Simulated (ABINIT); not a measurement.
## MgF2 (Sellaite): G0W0 with ABINIT, start to end

Aim: the G0W0 gap of MgF2 (Sellaite) on PBE, step by step.

Calculated with ABINIT 10.8.3; PBE and many-body steps on it, plane waves.

### 1. Set-up

It takes space group P4_2/mnm (No. 136, tetragonal). Conventional cell: a = 4.625 Å, b = 4.625 Å, c = 3.052 Å, α = 90.00°, β = 90.00°, γ = 90.00°. Mg has 6 F at 1.98 to 2.00 Å nearest. Nearest to F lie 3 Mg at 1.98 to 2.00 Å. Farther neighbours and most contacts between anions are not listed.

The cell and positions come from the Crystallography Open Database and are kept as given unless a step says otherwise.

### 2. Ground state

This step: ABINIT 10.8.3; DFT, PBE, plane waves, norm-conserving pseudopotentials.

The ground-state density comes first.

The input, run.abi:

```
acell 3*1.0 Angstrom
rprim 
  4.625000000000 0.000000000000 0.000000000000
  0.000000000000 4.625000000000 0.000000000000
  0.000000000000 0.000000000000 3.052000000000
ntypat 2
znucl 12 9
natom 6
typat 1 1 2 2 2 2
xred 
  0.000000000000 0.000000000000 0.000000000000
  0.500000000000 0.500000000000 0.500000000000
  0.303000000000 0.303000000000 0.000000000000
  0.197000000000 0.803000000000 0.500000000000
  0.697000000000 0.697000000000 0.000000000000
  0.803000000000 0.197000000000 0.500000000000
pp_dirpath "pseudos"
pseudos "Mg.upf, F.upf"
ecut 38
ngkpt 4 4 6
nshiftk 1
shiftk 0 0 0
kptopt 1
chksymbreak 0
nband 31
occopt 1
tolvrs 1e-10
nstep 60
prtwf 0
optforces 0
optstress 0
indata_prefix "in"
outdata_prefix "out"
tmpdata_prefix "tmp"
```

Started as:

```sh
> OMP_NUM_THREADS=1 mpirun -n 4 abinit run.abi > log
```

Numbers of over 12 decimals in the logs are rounded to 6 here.

Output:

```text
.Version 10.8.3 of ABINIT. v10.8.2 released Aug 2026.

 Symmetries : space group P4_2/m n m (#136); Bravais tP (primitive tetrag.)
================================================================================
 Values of the parameters that define the memory need of the present run
     intxc =       0    ionmov =       0      iscf =       7    lmnmax =       5
     lnmax =       5     mgfft =      50  mpssoang =       3    mqgrid =    3001
     natom =       6  nloc_mem =       1    nspden =       1   nspinor =       1
    nsppol =       1      nsym =      16    n1xccc =    2501    ntypat =       2
    occopt =       1   xclevel =       2
-    mband =          31        mffmem =           1         mkmem =           6
       mpw =        4972          nfft =       90000          nkpt =          24
================================================================================
  Rough estimation (10% accuracy) of disk space for files :
================================================================================

--------------------------------------------------------------------------------
------------- Echo of variables that govern the present computation ------------
--------------------------------------------------------------------------------
 -outvars: echo values of preprocessed input variables --------
            acell      1.8897261259E+00  1.8897261259E+00  1.8897261259E+00 Bohr

      chksymbreak           0
             ecut      3.80000000E+01 Hartree
-          fftalg         312

              ixc     -101130
              kpt      0.00000000E+00  0.00000000E+00  0.00000000E+00
                       2.50000000E-01  0.00000000E+00  0.00000000E+00
                       5.00000000E-01  0.00000000E+00  0.00000000E+00
                       2.50000000E-01  2.50000000E-01  0.00000000E+00
                       5.00000000E-01  2.50000000E-01  0.00000000E+00
                       5.00000000E-01  5.00000000E-01  0.00000000E+00
                       0.00000000E+00  0.00000000E+00  1.66666667E-01
                       2.50000000E-01  0.00000000E+00  1.66666667E-01
                       5.00000000E-01  0.00000000E+00  1.66666667E-01
   [... 13 further rows ...]
                       5.00000000E-01  2.50000000E-01  5.00000000E-01
                       5.00000000E-01  5.00000000E-01  5.00000000E-01
         kptrlatt        4    0    0      0    4    0      0    0    6
          kptrlen      3.46046648E+01
P           mkmem           6
            natom           6
            nband          31
            ngfft          50      50      36
             nkpt          24
            nstep          60
             nsym          16
           ntypat           2
              occ      2.000000  2.000000  2.000000  2.000000  2.000000  2.000000
                       2.000000  2.000000  2.000000  2.000000  2.000000  2.000000
                       2.000000  2.000000  2.000000  2.000000  2.000000  2.000000
                       2.000000  2.000000  2.000000  2.000000  2.000000  2.000000
                       0.000000  0.000000  0.000000  0.000000  0.000000  0.000000
                       0.000000
        optforces           0
        optstress           0
            prtwf           0
            rprim      4.6250000000E+00  0.0000000000E+00  0.0000000000E+00
[...]
spgroup         136

           tolvrs      1.00000000E-10

             xred      0.0000000000E+00  0.0000000000E+00  0.0000000000E+00
[...]
znucl       12.00000    9.00000

================================================================================

 chkinp: Checking input parameters for consistency.

================================================================================
== DATASET  1 ==================================================================
-   mpi_nproc: 4, omp_nthreads: 1 (-1 if OMP is not activated)

--- !DatasetInfo
iteration_state: {dtset: 1, }
dimensions: {natom: 6, nkpt: 24, mband: 31, nsppol: 1, nspinor: 1, nspden: 1, mpw: 4972, }
cutoff_energies: {ecut:  38.0, pawecutdg:  -1.0, }
electrons: {nelect:   4.80000000E+01, charge:   0.00000000E+00, occopt:   1.00000000E+00, tsmear:   1.00000000E-02, }

 Real(R)+Recip(G) space primitive vectors, cartesian coordinates (Bohr,Bohr^-1):
 R(1)=  8.7399833  0.0000000  0.0000000  G(1)=  0.1144167  0.0000000  0.0000000
 R(2)=  0.0000000  8.7399833  0.0000000  G(2)=  0.0000000  0.1144167  0.0000000
 R(3)=  0.0000000  0.0000000  5.7674441  G(3)=  0.0000000  0.0000000  0.1733870
 Unit cell volume ucvol=  4.4055954E+02 bohr^3
 Angles (23,13,12)=  9.00000000E+01  9.00000000E+01  9.00000000E+01 degrees

 getcut: wavevector=  0.0000  0.0000  0.0000  ngfft=  50  50  36
         ecut(hartree)=     38.000   => boxcut(ratio)=   2.06159

--- Pseudopotential description ------------------------------------------------
- Mg Generated using ONCVPSP code by D. R. Hamann
- 12.00000  10.00000  171031                  znucl, zion, pspdat
12 -101130 1 -1 1510                          pspcod,pspxc,lmax,lloc,mmax
     nproj     2     2     0
  pspatm : epsatm=    9.22893308
         --- l  ekb(1:nproj) -->
[...]
pspatm: atomic psp has been read  and splines computed

- F Generated using ONCVPSP code by D. R. Hamann
-  9.00000   7.00000  171031                  znucl, zion, pspdat
12 -101130 2 -1 832                           pspcod,pspxc,lmax,lloc,mmax
     nproj     2     2     1
  pspatm : epsatm=    4.87625608
         --- l  ekb(1:nproj) -->
[...]
2   -2.441503
 pspatm: atomic psp has been read  and splines computed

   1.82221874E+03                                ecore*ucvol(ha*bohr**3)
--------------------------------------------------------------------------------

_setup2: Arith. and geom. avg. npw (full set) are    4929.677    4929.657

================================================================================

--- !BeginCycle
iteration_state: {dtset: 1, }
solver: {iscf: 7, nstep: 60, nline: 4, wfoptalg: 0, }
tolerances: {tolvrs: 1.00E-10, }

     iter   Etot(hartree)      deltaE(h)  residm     vres2
 ETOT  1  -217.60160532008    -2.176E+02 1.137E-01 4.162E+02
 ETOT  2  -217.70383413591    -1.022E-01 1.231E-02 3.175E+02
 ETOT  3  -217.84570715021    -1.419E-01 9.310E-03 5.430E+00
 ETOT  4  -217.84778718078    -2.080E-03 8.908E-04 5.796E-02
 ETOT  5  -217.84779632423    -9.143E-06 4.975E-04 6.472E-03
 ETOT  6  -217.84779712932    -8.051E-07 8.009E-04 2.284E-04
 ETOT  7  -217.84779715915    -2.983E-08 2.271E-04 1.622E-05
 ETOT  8  -217.84779716270    -3.549E-09 3.112E-04 4.313E-07
 ETOT  9  -217.84779716271    -1.063E-11 7.034E-05 2.722E-09
 ETOT 10  -217.84779716271     6.935E-12 8.884E-05 1.912E-10
 ETOT 11  -217.84779716273    -2.206E-11 1.872E-05 3.869E-12

 At SCF step   11       vres2   =  3.87E-12 < tolvrs=  1.00E-10 =>converged.

--- !ResultsGS
iteration_state: {dtset: 1, }
comment   : Summary of ground state results
lattice_vectors:
- [  8.7399833,   0.0000000,   0.0000000, ]
- [  0.0000000,   8.7399833,   0.0000000, ]
- [  0.0000000,   0.0000000,   5.7674441, ]
lattice_lengths: [   8.73998,    8.73998,    5.76744, ]
lattice_angles: [ 90.000,  90.000,  90.000, ] # degrees, (23, 13, 12)
lattice_volume:   4.4055954E+02
convergence: {deltae: -2.206E-11, res2:  3.869E-12, residm:  1.872E-05, diffor:  0.000E+00, }
etotal    :  -2.17847797E+02
entropy   :   0.00000000E+00
fermie    :   2.49386954E-03
cartesian_stress_tensor: null
pressure_GPa: null
xred      :
- [  0.0000E+00,   0.0000E+00,   0.0000E+00, Mg]
- [  5.0000E-01,   5.0000E-01,   5.0000E-01, Mg]
- [  3.0300E-01,   3.0300E-01,   0.0000E+00,  F]
- [  1.9700E-01,   8.0300E-01,   5.0000E-01,  F]
- [  6.9700E-01,   6.9700E-01,   0.0000E+00,  F]
- [  8.0300E-01,   1.9700E-01,   5.0000E-01,  F]
cartesian_forces: null
force_length_stats: {min: null, max: null, mean: null, }

 Integrated electronic density in atomic spheres:
 ------------------------------------------------
 Atom  Sphere_radius  Integrated_density
[...]
================================================================================

 ----iterations are completed or convergence reached----

 Mean square residual over all n,k,spin=   52.885E-09; max=  18.720E-06
 reduced coordinates (array xred) for    6 atoms
[...]
0.500000000000      0.500000000000      0.500000000000
       0.303000000000      0.303000000000      0.000000000000
       0.197000000000      0.803000000000      0.500000000000
       0.697000000000      0.697000000000      0.000000000000
       0.803000000000      0.197000000000      0.500000000000
 rms dE/dt=  0.0000E+00; max dE/dt=  0.0000E+00; dE/dt below (all hartree)
    1       0.000000000000      0.000000000000      0.000000000000
    2       0.000000000000      0.000000000000      0.000000000000
    3       0.000000000000      0.000000000000      0.000000000000
    4       0.000000000000      0.000000000000      0.000000000000
    5       0.000000000000      0.000000000000      0.000000000000
    6       0.000000000000      0.000000000000      0.000000000000

 cartesian coordinates (angstrom) at end:
    1      0.000000     0.000000     0.000000
    2      2.312500     2.312500     1.526000
    3      1.401375     1.401375     0.000000
    4      0.911125     3.713875     1.526000
    5      3.223625     3.223625     0.000000
    6      3.713875     0.911125     1.526000
 length scales=  1.889726125908  1.889726125908  1.889726125908 bohr
              =  1.000000000000  1.000000000000  1.000000000000 angstroms
 prteigrs : about to open file out_EIG
 Fermi (or HOMO) energy (hartree) =   0.00249   Average Vxc (hartree)=  -0.36469
 Eigenvalues (hartree) for nkpt=  24  k points:
 kpt#   1, nband= 31, wtk=  0.01042, kpt=  0.0000  0.0000  0.0000 (reduced coord)
  -2.60284   -2.60280   -1.38260   -1.38260   -1.38153   -1.38153   -1.38141   -1.38130
  -0.75687   -0.72649   -0.72649   -0.72411   -0.14666   -0.08852   -0.07403   -0.07403
  -0.06725   -0.06618   -0.04252   -0.04252   -0.02461   -0.00954   -0.00954    0.00249
   0.26531    0.45470    0.45470    0.51035    0.53508    0.58463    0.59402
 prteigrs : prtvol=0 or 1, do not print more k-points.

--- !EnergyTerms
iteration_state     : {dtset: 1, }
comment             : Components of total free energy in Hartree
kinetic             :  1.33332188904123E+02
hartree             :  7.02615906875514E+01
xc                  : -3.83111410592943E+01
Ewald energy        : -1.24931702858674E+02
psp_core            :  4.13614641667689E+00
local_psp           : -2.15603532179731E+02
non_local_psp       : -4.67313470733817E+01
total_energy        : -2.17847797162729E+02
total_energy_eV     : -5.92794055143114E+03
band_energy         : -3.42784362078900E+01

== END DATASET(S) ==============================================================
================================================================================

 -outvars: echo values of variables after computation  --------
           etotal     -2.1784779716E+02
            nband          31
             nkpt          24
          spgroup         136
 [... the other variables as echoed above ...]

 Calculation completed.
```

Elapsed: 31 s, on 4 MPI ranks of AMD EPYC 9R45, shared host; peak memory 0.39 GiB.

This step gave:

| Item | Value |
| --- | --- |
| total energy | -5927.9406 eV |
| gap | 7.152 eV |
| k of the valence top | 0, 0, 0 |
| k of the conduction bottom | 0, 0, 0 |
| least direct gap | 7.152 eV |

The gap is direct, at Γ.

[end of part 1 of 3]

[Paths, hosts, dates, memory and timing lines, banners, echoed tables and standing remarks are left out of the program output.]

[Logs are printed without paths, hosts, clocks, repeated set-up lines and the standing remarks that a program may print on its own settings, such as how far it seeks lower states.]

[Runs of the session that timed out or met a known fault of the program may be left out.]

[Hosts, paths, dates, database ids (printed as entryN), source tags and the programs' standing remarks are cut or masked in the printed files.]

[G0W0 gaps are taken among the corrected bands and points alone; a level outside them can change the order at an edge.]

[Where the unnamed code stands beside ABINIT at settings called matched, ABINIT's density can come from a denser mesh and the files from another edition; pairs whose starting gaps differed by over 0.03 eV were left out, so agreement reads better than it is.]
